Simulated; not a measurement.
# Zn_i (4-fold void) (+1) in a 72-atom cell of ZnP2O6 (C2/c)

How does the lattice of ZnP2O6 (C2/c) respond to Zn_i (4-fold void) at charge +1, and which states lie at the filling edge? The model is a cell of 72 host atoms with 1 Zn put in.

Calculated with an electronic-structure code; plane-wave PAW DFT, PBEsol; relaxation and single points of a defect supercell at fixed charge in a uniform background.

## 1. The starting structure

The cell holds 73 atoms: 9 Zn, 16 P and 48 O. Its edges and angles: a = 10.196 Å, b = 9.464 Å, c = 13.214 Å, α = 50.2°, β = 61.9°, γ = 84.4°. It derives from ZnP2O6 (space group C2/c). Nearest the centre at fractional (0.968, 0.282, 0.218): Zn73 at 0.00 Å, O63 at 2.28 Å, O59 at 2.28 Å, O35 at 2.29 Å, O37 at 2.29 Å, O47 at 2.57 Å, O41 at 2.57 Å, P19 at 2.82 Å. The cell carries charge +1.

Known beforehand: the electronic dielectric constant, (2.92, 3.00, 2.95), and the static one, principal values (6.01, 7.97, 7.97), from a response run on this crystal (DFPT, PBEsol) at that run's own cell.

The cell's shortest repeat is 9.5 Å.

The run is spin-polarised, with the moment locked to 1 μB.

## 2. Relaxing the atoms, PBEsol

Random displacements of about 0.05 Å break the site symmetry at the start, so that the relaxation can reach a distorted minimum if there is one. Forces are taken at one point at (¼, ¼, ¼). The cell holds 1 electron fewer than the neutral one, with a uniform background that keeps it neutral on the whole. The electron count is odd, so at least one spin is unpaired; this run locks the moment at 1 μB.

File qp1_M1.relax/input.yaml:

```yaml
crystal:
  lattice:
    - [-1.57311879, 8.88955154, 4.73855647]
    - [8.20324943, 0.0, 4.7203215]
    - [9.77636822, 8.88955154, -0.01823498]
  atoms:
    - { symbol: Zn, position: [0.18413438, 0.06586562, 0.43413438] }
    - { symbol: Zn, position: [0.18413438, 0.06586562, 0.93413438] }
    - { symbol: Zn, position: [0.68413438, 0.56586562, 0.43413438] }
    - { symbol: Zn, position: [0.68413438, 0.56586562, 0.93413438] }
    - { symbol: Zn, position: [0.31586562, 0.43413438, 0.06586562] }
    - { symbol: Zn, position: [0.31586562, 0.43413438, 0.56586562] }
    - { symbol: Zn, position: [0.81586562, 0.93413438, 0.06586562] }
    - { symbol: Zn, position: [0.81586562, 0.93413438, 0.56586562] }
    - { symbol: P, position: [0.21996012, 0.02428816, 0.1899619] }
    - { symbol: P, position: [0.21996012, 0.02428816, 0.6899619] }
    - { symbol: P, position: [0.71996012, 0.52428816, 0.1899619] }
    - { symbol: P, position: [0.71996012, 0.52428816, 0.6899619] }
    - { symbol: P, position: [0.4399619, 0.81578982, 0.46996012] }
    - { symbol: P, position: [0.4399619, 0.81578982, 0.96996012] }
    - { symbol: P, position: [0.9399619, 0.31578982, 0.46996012] }
    - { symbol: P, position: [0.9399619, 0.31578982, 0.96996012] }
    - { symbol: P, position: [0.28003988, 0.47571184, 0.3100381] }
    - { symbol: P, position: [0.28003988, 0.47571184, 0.8100381] }
    - { symbol: P, position: [0.78003988, 0.97571184, 0.3100381] }
    - { symbol: P, position: [0.78003988, 0.97571184, 0.8100381] }
    - { symbol: P, position: [0.0600381, 0.68421018, 0.03003988] }
    - { symbol: P, position: [0.0600381, 0.68421018, 0.53003988] }
    - { symbol: P, position: [0.5600381, 0.18421018, 0.03003988] }
    - { symbol: P, position: [0.5600381, 0.18421018, 0.53003988] }
    - { symbol: O, position: [0.14922367, 0.0433204, 0.10707653] }
    - { symbol: O, position: [0.14922367, 0.0433204, 0.60707653] }
    - { symbol: O, position: [0.64922367, 0.5433204, 0.10707653] }
    - { symbol: O, position: [0.64922367, 0.5433204, 0.60707653] }
    - { symbol: O, position: [0.35707653, 0.95037941, 0.39922367] }
    - { symbol: O, position: [0.35707653, 0.95037941, 0.89922367] }
    - { symbol: O, position: [0.85707653, 0.45037941, 0.39922367] }
    - { symbol: O, position: [0.85707653, 0.45037941, 0.89922367] }
    - { symbol: O, position: [0.35077633, 0.4566796, 0.39292347] }
    - { symbol: O, position: [0.35077633, 0.4566796, 0.89292347] }
    - { symbol: O, position: [0.85077633, 0.9566796, 0.39292347] }
    - { symbol: O, position: [0.85077633, 0.9566796, 0.89292347] }
    - { symbol: O, position: [0.14292347, 0.54962059, 0.10077633] }
    - { symbol: O, position: [0.14292347, 0.54962059, 0.60077633] }
    - { symbol: O, position: [0.64292347, 0.04962059, 0.10077633] }
    - { symbol: O, position: [0.64292347, 0.04962059, 0.60077633] }
    - { symbol: O, position: [0.19737734, 0.14712822, 0.22947684] }
    - { symbol: O, position: [0.19737734, 0.14712822, 0.72947684] }
    - { symbol: O, position: [0.69737734, 0.64712822, 0.22947684] }
    - { symbol: O, position: [0.69737734, 0.64712822, 0.72947684] }
    - { symbol: O, position: [0.47947684, 0.6760176, 0.44737734] }
    - { symbol: O, position: [0.47947684, 0.6760176, 0.94737734] }
    - { symbol: O, position: [0.97947684, 0.1760176, 0.44737734] }
    - { symbol: O, position: [0.97947684, 0.1760176, 0.94737734] }
    - { symbol: O, position: [0.09663666, 0.44198595, 0.40989306] }
    - { symbol: O, position: [0.09663666, 0.44198595, 0.90989306] }
    - { symbol: O, position: [0.59663666, 0.94198595, 0.40989306] }
    - { symbol: O, position: [0.59663666, 0.94198595, 0.90989306] }
    - { symbol: O, position: [0.15989306, 0.80148433, 0.34663666] }
    - { symbol: O, position: [0.15989306, 0.80148433, 0.84663666] }
    - { symbol: O, position: [0.65989306, 0.30148433, 0.34663666] }
    - { symbol: O, position: [0.65989306, 0.30148433, 0.84663666] }
    - { symbol: O, position: [0.40336334, 0.05801405, 0.09010694] }
    - { symbol: O, position: [0.40336334, 0.05801405, 0.59010694] }
    - { symbol: O, position: [0.90336334, 0.55801405, 0.09010694] }
    - { symbol: O, position: [0.90336334, 0.55801405, 0.59010694] }
    - { symbol: O, position: [0.34010694, 0.69851567, 0.15336334] }
    - { symbol: O, position: [0.34010694, 0.69851567, 0.65336334] }
    - { symbol: O, position: [0.84010694, 0.19851567, 0.15336334] }
    - { symbol: O, position: [0.84010694, 0.19851567, 0.65336334] }
    - { symbol: O, position: [0.02052316, 0.8239824, 0.05262266] }
    - { symbol: O, position: [0.02052316, 0.8239824, 0.55262266] }
    - { symbol: O, position: [0.52052316, 0.3239824, 0.05262266] }
    - { symbol: O, position: [0.52052316, 0.3239824, 0.55262266] }
    - { symbol: O, position: [0.30262266, 0.35287178, 0.27052316] }
    - { symbol: O, position: [0.30262266, 0.35287178, 0.77052316] }
    - { symbol: O, position: [0.80262266, 0.85287178, 0.27052316] }
    - { symbol: O, position: [0.80262266, 0.85287178, 0.77052316] }
    - { symbol: Zn, position: [0.968488, 0.281512, 0.218488] }
  host:
    repeats: [1, 1, 1]
    atoms:
      - { symbol: Zn, position: [0.18413438, 0.06586562, 0.43413438] }
      - { symbol: Zn, position: [0.18413438, 0.06586562, 0.93413438] }
      # ... 70 more atoms of the perfect host
total_charge: 1
basis:
  ecutwfc: 420
  xc_grid: 2
hamiltonian:
  xc: pbesol
kpoints:
  mp_grid: { grid: [1, 1, 1], shift: [0.25, 0.25, 0.25] }
magnetization:
  spin_polarized: true
  initial_magnetization: 1
  spin_locking: { lock_magnetization: hard }
scf:
  occupations: { method: fixed }
  max_iter: 100
output:
  forces: true
  charged_corrections:
    epsilon: [2.92, 3.0, 2.95]
    static_epsilon: [[6.07, 0.0, -0.33], [0.0, 7.97, 0.0], [-0.33, 0.0, 7.91]]
    defect_position: [0.968488, 0.281512, 0.218488]
relax:
  f_tol: 0.02
  max_steps: 80
  random_displacement: { amplitude: 0.05, seed: 284 }
checkpoint:
  write: "../qp1_M1.relax.run"
  compress: false
  write_wavefunctions: true
  write_every: 100000
```

Launch:

```sh
$ dft run input.yaml --threads 4 --pin off --max-ram 7536MiB --backend cpu --events-out ev --progress --plain --runs-dir out
```

Numbers of over 12 decimals in the logs are rounded to 6 here.

The log of the run:

```text
[... repeated set-up lines and file paths are left out, and long positions are rounded to six places ...]
Engine: dft, x86_64-unknown-linux-gnu
Pseudopotentials: kind: paw
Pseudopotential: Zn, paw, valence charge 12, recommended cutoff 420 eV (normal), Zn.paw
Pseudopotential: P, paw, valence charge 5, recommended cutoff 420 eV (normal), P.paw
Pseudopotential: O, paw, valence charge 6, recommended cutoff 420 eV (normal), O.paw
Functional definition: PBEsol
  exchange = pbesol_x
  correlation = pbesol_c
Crystal: 73 atoms, lattice volume = 823.122 Å³
Basis set: ecut = 420 eV, 16069 PW (Γ), exchange–correlation on 144×128×180 points (8 copies of the dense FFT grid, shifted against one another)
Bands: 311, of which v1, the nominal top of the filled ones, is band 238 counted from 1 (237 counted from 0)
Symmetry: 1 space group operations
k-points: 1
Non-local potential: Zn, projectors of the file, l = 0: 2, l = 1: 2, l = 2: 3, l = 3: 1
Non-local potential: P, projectors of the file, l = 0: 2, l = 1: 2, l = 2: 2
Non-local potential: O, projectors of the file, l = 0: 2, l = 1: 2, l = 2: 1
PAW form: soft (Blöchl's): semilocal exchange-correlation on the pseudo side does not see the compensation charge
PAW frozen core: Zn, regenerated for the run's functional, and the local potential with it (the file was generated under x = pbe(κ = 0.804, μ = 0.219515), c = pbe(β = 0.066725))
PAW frozen core: P, regenerated for the run's functional, and the local potential with it (the file was generated under x = pbe(κ = 0.804, μ = 0.219515), c = pbe(β = 0.066725))
PAW frozen core: O, regenerated for the run's functional, and the local potential with it (the file was generated under x = pbe(κ = 0.804, μ = 0.219515), c = pbe(β = 0.066725))
PAW one-centre angular grid: Zn, 590 points (default); XC on 64 Gauss nodes
PAW one-centre angular grid: P, 110 points (default); XC on 64 Gauss nodes
PAW one-centre angular grid: O, 110 points (default); XC on 64 Gauss nodes
Initial density: superposition of atomic densities (chi_scale 0.1, normalization cell, long waves kept (reshape's long-wave potential 0.80 eV rms))
Starting moments: Σ|m| = 1 μB on 73 of 73 sites
Initial wavefunctions: pseudopotential atomic-orbital guess
Functional: x = pbesol(κ = 0.804, μ = 0.123457), c = pbesol(β = 0.046)
SCF iter   1: F=—  HF=-68363.718973 eV  |F-HF|=—  |Δ(HF+E_count)|=         —  Δρ=6.62e-2 (↑6.51e-2 ↓6.62e-2)  dr2=1.34e2  dr2_m=1.11e-1  M=1.000 μB ∫|m|=1.054 μB  β_m=0.30  ethr=3.10e-3  ⟨swp⟩=5.0  Hψ=2174  notcnv=0  defer=132
preconditioner: auto → Resta (q_TF=auto, 2.489 Å⁻¹)  ε∞=3.6  [insulator: Δε(μ)=1.497 eV  Ē_g=17.549 eV  n_scr=208 (ndim 8)  ℏωp=28.2 eV  f_vac=0.058  ε∞_Penn≈3.6]
spin=Collinear: Resta preconditioning applied to the charge; magnetization (m = ρ↑ − ρ↓) channel mixes plain (no charge-response kernel on spin).
SCF iter   2: F=—  HF=-68332.410241 eV  |F-HF|=—  |Δ(HF+E_count)|=    3.13e1  Δρ=3.60e-2 (↑3.54e-2 ↓3.60e-2)  dr2=4.28e1  dr2_m=5.40e-2  M=1.000 μB ∫|m|=1.054 μB  β_m=0.45  ethr=3.10e-3  ⟨swp⟩=3.0  Hψ=1106  notcnv=0  defer=143
SCF iter   3: F=—  HF=-68319.141565 eV  |F-HF|=—  |Δ(HF+E_count)|=    1.33e1  Δρ=1.22e-2 (↑1.21e-2 ↓1.22e-2)  dr2=4.22e0  dr2_m=7.63e-3  M=1.000 μB ∫|m|=1.066 μB  β_m=0.59  ethr=3.10e-3  ⟨swp⟩=4.0  Hψ=1641  notcnv=0  defer=142
SCF iter   4: F=—  HF=-68317.863931 eV  |F-HF|=—  |Δ(HF+E_count)|=    1.28e0  Δρ=3.40e-3 (↑3.40e-3 ↓3.27e-3)  dr2=2.61e-1  dr2_m=7.36e-4  M=1.000 μB ∫|m|=1.084 μB  β_m=0.71  ethr=8.89e-4  ⟨swp⟩=3.5  Hψ=921  notcnv=0  defer=143
SCF iter   5: F=—  HF=-68317.942098 eV  |F-HF|=—  |Δ(HF+E_count)|=   7.82e-2  Δρ=1.36e-3 (↑1.36e-3 ↓1.33e-3)  dr2=5.36e-2  dr2_m=4.72e-5  M=1.000 μB ∫|m|=1.081 μB  β_m=0.68  ethr=5.49e-5  ⟨swp⟩=3.5  Hψ=1009  notcnv=0  defer=143
SCF iter   6: F=—  HF=-68317.930419 eV  |F-HF|=—  |Δ(HF+E_count)|=   1.17e-2  Δρ=5.19e-4 (↑4.96e-4 ↓5.19e-4)  dr2=7.81e-3  dr2_m=3.13e-6  M=1.000 μB ∫|m|=1.082 μB  β_m=0.76  ethr=1.13e-5  ⟨swp⟩=4.0  Hψ=1074  notcnv=0  defer=143
SCF iter   7: F=—  HF=-68317.932888 eV  |F-HF|=—  |Δ(HF+E_count)|=   2.47e-3  Δρ=2.96e-4 (↑2.96e-4 ↓2.87e-4)  dr2=2.19e-3  dr2_m=1.06e-6  M=1.000 μB ∫|m|=1.082 μB  β_m=0.71  ethr=1.64e-6  ⟨swp⟩=3.0  Hψ=979  notcnv=0  defer=143
SCF iter   8: F=—  HF=-68317.933400 eV  |F-HF|=—  |Δ(HF+E_count)|=   5.12e-4  Δρ=1.12e-4 (↑1.11e-4 ↓1.12e-4)  dr2=3.65e-4  dr2_m=1.65e-7  M=1.000 μB ∫|m|=1.082 μB  β_m=0.80  ethr=4.61e-7  ⟨swp⟩=2.0  Hψ=1115  notcnv=0  defer=143
SCF iter   9: F=—  HF=-68317.933766 eV  |F-HF|=—  |Δ(HF+E_count)|=   3.66e-4  Δρ=5.13e-5 (↑5.13e-5 ↓5.10e-5)  dr2=7.18e-5  dr2_m=5.65e-8  M=1.000 μB ∫|m|=1.082 μB  β_m=0.73  ethr=7.68e-8  ⟨swp⟩=3.0  Hψ=971  notcnv=0  defer=143
SCF iter  10: F=—  HF=-68317.933803 eV  |F-HF|=—  |Δ(HF+E_count)|=   3.71e-5  Δρ=2.42e-5 (↑2.37e-5 ↓2.42e-5)  dr2=1.64e-5  dr2_m=1.10e-8  M=1.000 μB ∫|m|=1.082 μB  β_m=0.66  ethr=1.51e-8  ⟨swp⟩=3.0  Hψ=1012  notcnv=0  defer=143
SCF iter  11: F=-68317.933816 eV  HF=-68317.933812 eV  |F-HF|=4.29e-6  |Δ(HF+E_count)|=   9.07e-6  Δρ=7.45e-6 (↑7.03e-6 ↓7.45e-6)  dr2=2.21e-6  dr2_m=3.95e-9  M=1.000 μB ∫|m|=1.082 μB  ethr=2.11e-9  ⟨swp⟩=4.5  Hψ=1811  notcnv=0
SCF 1 converged in 11 iterations: F = -68317.933816 eV  dr2 = 2.21e-6
  greatest PAW one-centre occupation: 0.993 electrons in one spin orbital (limit 2), on the Zn atom at site 4 (counted from 0), in its partial waves of l = 2
relax step   1: F+E_penalty+E_count = -68317.93381642 eV  Δ(F+E_penalty+E_count) = +0.000e0 eV  max|allowed force component| = 4.824e0 eV/Å  Δτ_max = 0.0000 Å  (11 SCF iters, dr2 threshold 1.00e-5 eV, accepted)
[... the SCF cycles and remarks between the steps are left out from here to the last step ...]
relax step   2: F+E_penalty+E_count = -68320.03333397 eV  Δ(F+E_penalty+E_count) = -2.100e0 eV  max|allowed force component| = 2.940e0 eV/Å  Δτ_max = 0.0915 Å  (7 SCF iters, dr2 threshold 1.00e-4 eV, accepted)
relax step   3: F+E_penalty+E_count = -68321.52758520 eV  Δ(F+E_penalty+E_count) = -1.494e0 eV  max|allowed force component| = 6.532e-1 eV/Å  Δτ_max = 0.1962 Å  (7 SCF iters, dr2 threshold 1.00e-4 eV, accepted)
relax step   4: F+E_penalty+E_count = -68321.72962787 eV  Δ(F+E_penalty+E_count) = -2.020e-1 eV  max|allowed force component| = 3.513e-1 eV/Å  Δτ_max = 0.2000 Å  (7 SCF iters, dr2 threshold 2.67e-5 eV, accepted)
relax step   5: F+E_penalty+E_count = -68321.65648645 eV  Δ(F+E_penalty+E_count) = +7.314e-2 eV  max|allowed force component| = 3.530e-1 eV/Å  Δτ_max = 0.1133 Å  (8 SCF iters, dr2 threshold 7.71e-6 eV, rejected (line search))
relax step   6: F+E_penalty+E_count = -68321.79112188 eV  Δ(F+E_penalty+E_count) = -6.149e-2 eV  max|allowed force component| = 1.131e-1 eV/Å  Δτ_max = 0.0566 Å  (10 SCF iters, accepted)
relax step   7: F+E_penalty+E_count = -68321.79681676 eV  Δ(F+E_penalty+E_count) = -5.695e-3 eV  max|allowed force component| = 2.442e-2 eV/Å  Δτ_max = 0.0266 Å  (7 SCF iters, dr2 threshold 1.33e-6 eV, accepted)
SCF iter   1: F=—  HF=-68321.797964 eV  |F-HF|=—  |Δ(HF+E_count)|=         —  Δρ=3.77e-4 (↑3.67e-4 ↓3.77e-4)  dr2=1.87e-3  dr2_m=2.81e-5  M=1.000 μB ∫|m|=1.081 μB  β_m=0.30  ethr=4.54e-6  ⟨swp⟩=6.0  Hψ=1258  notcnv=0  defer=143
SCF iter   2: F=—  HF=-68321.797620 eV  |F-HF|=—  |Δ(HF+E_count)|=   3.44e-4  Δρ=2.66e-4 (↑2.58e-4 ↓2.66e-4)  dr2=9.33e-4  dr2_m=1.47e-5  M=1.000 μB ∫|m|=1.081 μB  β_m=0.64  ethr=3.93e-7  ⟨swp⟩=2.0  Hψ=744  notcnv=0  defer=143
SCF iter   3: F=—  HF=-68321.797308 eV  |F-HF|=—  |Δ(HF+E_count)|=   3.12e-4  Δρ=3.87e-5 (↑3.84e-5 ↓3.87e-5)  dr2=3.10e-5  dr2_m=1.93e-7  M=1.000 μB ∫|m|=1.081 μB  β_m=0.63  ethr=1.96e-7  ⟨swp⟩=2.5  Hψ=898  notcnv=0  defer=143
SCF iter   4: F=—  HF=-68321.797330 eV  |F-HF|=—  |Δ(HF+E_count)|=   2.14e-5  Δρ=1.55e-5 (↑1.51e-5 ↓1.55e-5)  dr2=4.50e-6  dr2_m=3.22e-8  M=1.000 μB ∫|m|=1.081 μB  β_m=0.74  ethr=6.54e-9  ⟨swp⟩=2.5  Hψ=955  notcnv=0  defer=143
SCF iter   5: F=—  HF=-68321.797330 eV  |F-HF|=—  |Δ(HF+E_count)|=   6.55e-7  Δρ=6.67e-6 (↑6.67e-6 ↓6.64e-6)  dr2=1.25e-6  dr2_m=3.06e-9  M=1.000 μB ∫|m|=1.081 μB  β_m=0.66  ethr=9.48e-10  ⟨swp⟩=2.5  Hψ=922  notcnv=0  defer=143
SCF iter   6: F=—  HF=-68321.797330 eV  |F-HF|=—  |Δ(HF+E_count)|=   2.51e-7  Δρ=2.18e-6 (↑2.18e-6 ↓2.10e-6)  dr2=1.32e-7  dr2_m=2.97e-10  M=1.000 μB ∫|m|=1.081 μB  β_m=0.66  ethr=2.63e-10  ⟨swp⟩=2.0  Hψ=898  notcnv=0  defer=143
SCF iter   7: F=-68321.797330 eV  HF=-68321.797330 eV  |F-HF|=4.76e-9  |Δ(HF+E_count)|=   6.07e-9  Δρ=9.76e-7 (↑9.76e-7 ↓9.47e-7)  dr2=2.83e-8  dr2_m=1.04e-10  M=1.000 μB ∫|m|=1.081 μB  ethr=2.11e-11  ⟨swp⟩=4.5  Hψ=1728  notcnv=0
SCF 8 converged in 7 iterations: F = -68321.797330 eV  dr2 = 2.83e-8
relax step   8: F+E_penalty+E_count = -68321.79733002 eV  Δ(F+E_penalty+E_count) = -5.133e-4 eV  max|allowed force component| = 5.457e-3 eV/Å  Δτ_max = 0.0098 Å  (7 SCF iters, accepted)
NSCF: frozen V_eff on 1 k-points
the band table was solved once a step of the walk had ended and its energy, with any forces and stress, was formed, with the checks that follow a solve (2930 applications of the Hamiltonian). They found nothing against the state; [...]
SCF converged after 7 iterations
Stability checked in part: among states of this total moment the steps that led to this state did not find it unstable. No probe was made; neither looks for a lower state of another moment (fixed_total_moment; see scf.lower_state_search)
Magnetization: 1.0000 μB (238.0000 up, 237.0000 down)
Absolute magnetization: 1.0547 μB (∫|ρ↑−ρ↓|, with the PAW one-centre terms)
Spin contamination: 0.0017 ħ² per cell (⟨S²⟩ above its minimum at these occupations)
Per-site moments (μB) at R_I (Å): [(0.00104494, 0.809070), (0.000406162, 0.825434), (0.000402333, 0.825177), [... 70 left out ...]
Free energy (F): -68321.797330 eV
Harris-Foulkes:  -68321.797330 eV  (|F-HF|=4.76e-9)
Internal energy: -68321.797330 eV  (E = F + TS)
E sigma→0 (E₀):  -68321.797330 eV
Fermi energy:    8.460456 (↑ 8.460456, ↓ 4.591327) eV
--- Per-component energies (eV) ---
  E_band       = -1014.082043
  E_kinetic    = 10919.283451
  E_local      = -39698.595118  (includes V_loc(G=0)·N_el)
  E_nonlocal   = 8423.687263
  E_hartree    = 15413.373038
  E_xc         = -5701.879895
  E_vxc        = -5942.173602  (∫ρ·V_xc dr)
  E_paw        = -32386.858651  (= ΣΔE_a)
  E_vpaw       = -5543.147431  (= ΣTr[D̂ρ^β])
  E_aug_tail   = 0.116450  (compensation charges beyond the density's cutoff)
  E_ewald      = -25300.531419
  E_core_change = 9.607551  (= ΣΔE_core)
  E_smearing   = -0.000000  (= −TS)
  E_closure    = -0.000000  (closes the sum)
  E_deformation_potential = 13.087807  (in the stress; not in F)
  Σ components = -68321.797330   (vs F -68321.797330, Δ=0.00e0)
--- Forces (eV/Å), atoms counted from 1 ---
  atom   1  Zn    -0.00147666    -0.00031754    -0.00032356
  atom   2  Zn     0.00073126     0.00194514    -0.00081110
  [... 16 atoms left out ...]
  atom  19  P      0.00193076    -0.00318240     0.00010700
  [... 1 atom left out ...]
  atom  21  P     -0.00138554    -0.00289957     0.00063751
  [... 13 atoms left out ...]
  atom  35  O      0.00306545     0.00199499     0.00231750
  [... 1 atom left out ...]
  atom  37  O     -0.00263477     0.00291196    -0.00412744
  [... 3 atoms left out ...]
  atom  41  O     -0.00231053    -0.00074717    -0.00210116
  [... 5 atoms left out ...]
  atom  47  O      0.00068358    -0.00144440    -0.00057928
  [... 7 atoms left out ...]
  atom  55  O     -0.00021301    -0.00141569     0.00130201
  [... 3 atoms left out ...]
  atom  59  O      0.00218320    -0.00368763     0.00200009
  [... 3 atoms left out ...]
  atom  63  O     -0.00272880    -0.00182819    -0.00003765
  [... 9 atoms left out ...]
  atom  73  Zn     0.00135862     0.00082989     0.00240222
  max |Σ_I F_I| component: 2.44e-5 eV/Å
--- Charged-cell corrections in eV (Makov–Payne, q = +1.000 e, ε = [[6.070, 0.000, -0.330], [0.000, 7.970, 0.000], [-0.330, 0.000, 7.910]]) ---
  F (periodic)     = -68321.797330  (uncorrected; the corrections below are reported, never added to it)
  E_corr1          = +0.301573  (monopole, q²α_M/2ε̄L, of the cell on which ε is isotropic)
  F Makov-Payne    = -68321.495757  (F + E_corr1; no measured alignment; for a localised charge, not one spread in a band: unchecked)
  no potential alignment in this run, which stands beside a crystal: run the host's input off dft write-host-input, and read the two finished runs by dft place-levels (neither reads a slab, a wire or a sheet, whose cell leaves a vacuum)
--- Band table (eV) ---
  k-point 0 ↑: bands = ["-17.0650", "-16.9852", "-16.9385", "-16.8720", [... 303 left out ...] "15.6847", "15.7420", "15.8292", "15.8591"]
  k-point 0 ↓: bands = ["-17.0577", "-16.9777", "-16.9310", "-16.8642", [... 303 left out ...] "15.7146", "15.7672", "15.8540", "15.8967"]
--- Relaxed structure (8 steps of the walk, 7 accepted, 0 SCFs on fresh bases) ---
  F+E_penalty+E_count = -68321.79733002 eV   max|allowed force component| = 5.457e-3 eV/Å
  atoms:
    - { symbol: Zn, position: [0.188203, 0.061611, 0.439005] }
    - { symbol: Zn, position: [0.186426, 0.069947, 0.930526] }
    [... 16 atoms left out ...]
    - { symbol: P, position: [0.773782, 0.973150, 0.310798] }
    [... 1 atom left out ...]
    - { symbol: P, position: [0.059987, 0.692552, 0.024650] }
    [... 13 atoms left out ...]
    - { symbol: O, position: [0.846584, 0.959742, 0.392314] }
    [... 1 atom left out ...]
    - { symbol: O, position: [0.141185, 0.551283, 0.097661] }
    [... 3 atoms left out ...]
    - { symbol: O, position: [0.197249, 0.147948, 0.227434] }
    [... 5 atoms left out ...]
    - { symbol: O, position: [0.976456, 0.177456, 0.448367] }
    [... 7 atoms left out ...]
    - { symbol: O, position: [0.663104, 0.304773, 0.344404] }
    [... 3 atoms left out ...]
    - { symbol: O, position: [0.902386, 0.568820, 0.083369] }
    [... 3 atoms left out ...]
    - { symbol: O, position: [0.832416, 0.195761, 0.153271] }
    [... 9 atoms left out ...]
    - { symbol: Zn, position: [0.996786, 0.252648, 0.247981] }
```

Run time: 3.3 min. Hardware: 4 threads of Intel Xeon Platinum 8259CL at 2.50GHz (Skylake/Cascade Lake), shared host; peak memory 3.1 GiB; 13 min of CPU time.

(Continued in part 2 of 2.)

[Logs are printed without paths, hosts, clocks, repeated set-up lines and the standing remarks that a program may print on its own settings, such as how far it seeks lower states.]

[Hosts, paths, dates, database ids (printed as entryN), source tags and the programs' standing remarks are cut or masked in the printed files.]

[A defect's name tells the site on which it was built; relaxed atoms can leave that site.]

[For some hosts the program warned that the k-mesh of the response run may be too coarse for force constants and the static dielectric constant; such warnings are not shown here.]
